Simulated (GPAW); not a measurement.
Entries from a set of simulations; values are calculated unless marked as measured.

### LiF (P6_3mc): G0W0 with GPAW, start to end

It takes space group P6_3mc (No. 186, hexagonal). Conventional cell: a = 3.061 Å, b = 3.061 Å, c = 4.807 Å, α = 90.00°, β = 90.00°, γ = 120.00°. Nearest to Li lie 4 F at 1.85 to 1.86 Å. Nearest to F lie 4 Li at 1.85 to 1.86 Å. Farther neighbours and most contacts between anions are not listed.

```
method               : DFT, LDA, plane waves, PAW (and 1 further level or step)
program              : GPAW 26.7.0
settings of one run  : cutoff 600 eV, GPAW PAW setups 1.2.1 data release, 3×3×4 k-mesh, nbands 260
cost                 : 4 runs, 46 s in all on 4 MPI ranks of Arm Neoverse V1, shared host (the runs of this entry)
notes                : The cell and positions are those that the Materials Project relaxed with its own functionals (PBE, PBE+U or r2SCAN), kept fixed. This is not the form that LiF usually takes at ambient conditions. Bands and cutoff are finite, so the gap is not at the basis limit. The miss can reach some tenths of an eV and take either sign; the mesh is an error of its own. The 3×3×4 mesh is coarse for this cell, which bears on the long-range parts of exchange and screening.
LDA gap              : 7.56 eV, direct
G0W0 gap on the mesh : 11.97 eV
GW settings          : 3×3×4 mesh, 116 bands, screening to 120 eV, Godby-Needs plasmon pole
known limits         : not at the basis limit; coarse k mesh
```

G0W0 moves the gap on the mesh from 7.56 eV to 11.97 eV (+4.41 eV), with Z of 0.82 and 0.90 at the edges. Only 1 of the mesh's irreducible points was corrected, so a valley elsewhere could overtake.

[Paths, hosts, dates, memory and timing lines, banners, echoed tables and standing remarks are left out of the program output.]

[Logs are printed without paths, hosts, clocks, repeated set-up lines and the standing remarks that a program may print on its own settings, such as how far it seeks lower states.]

[Runs of the session that timed out or met a known fault of the program may be left out.]

[Hosts, paths, dates, database ids (printed as entryN), source tags and the programs' standing remarks are cut or masked in the printed files.]
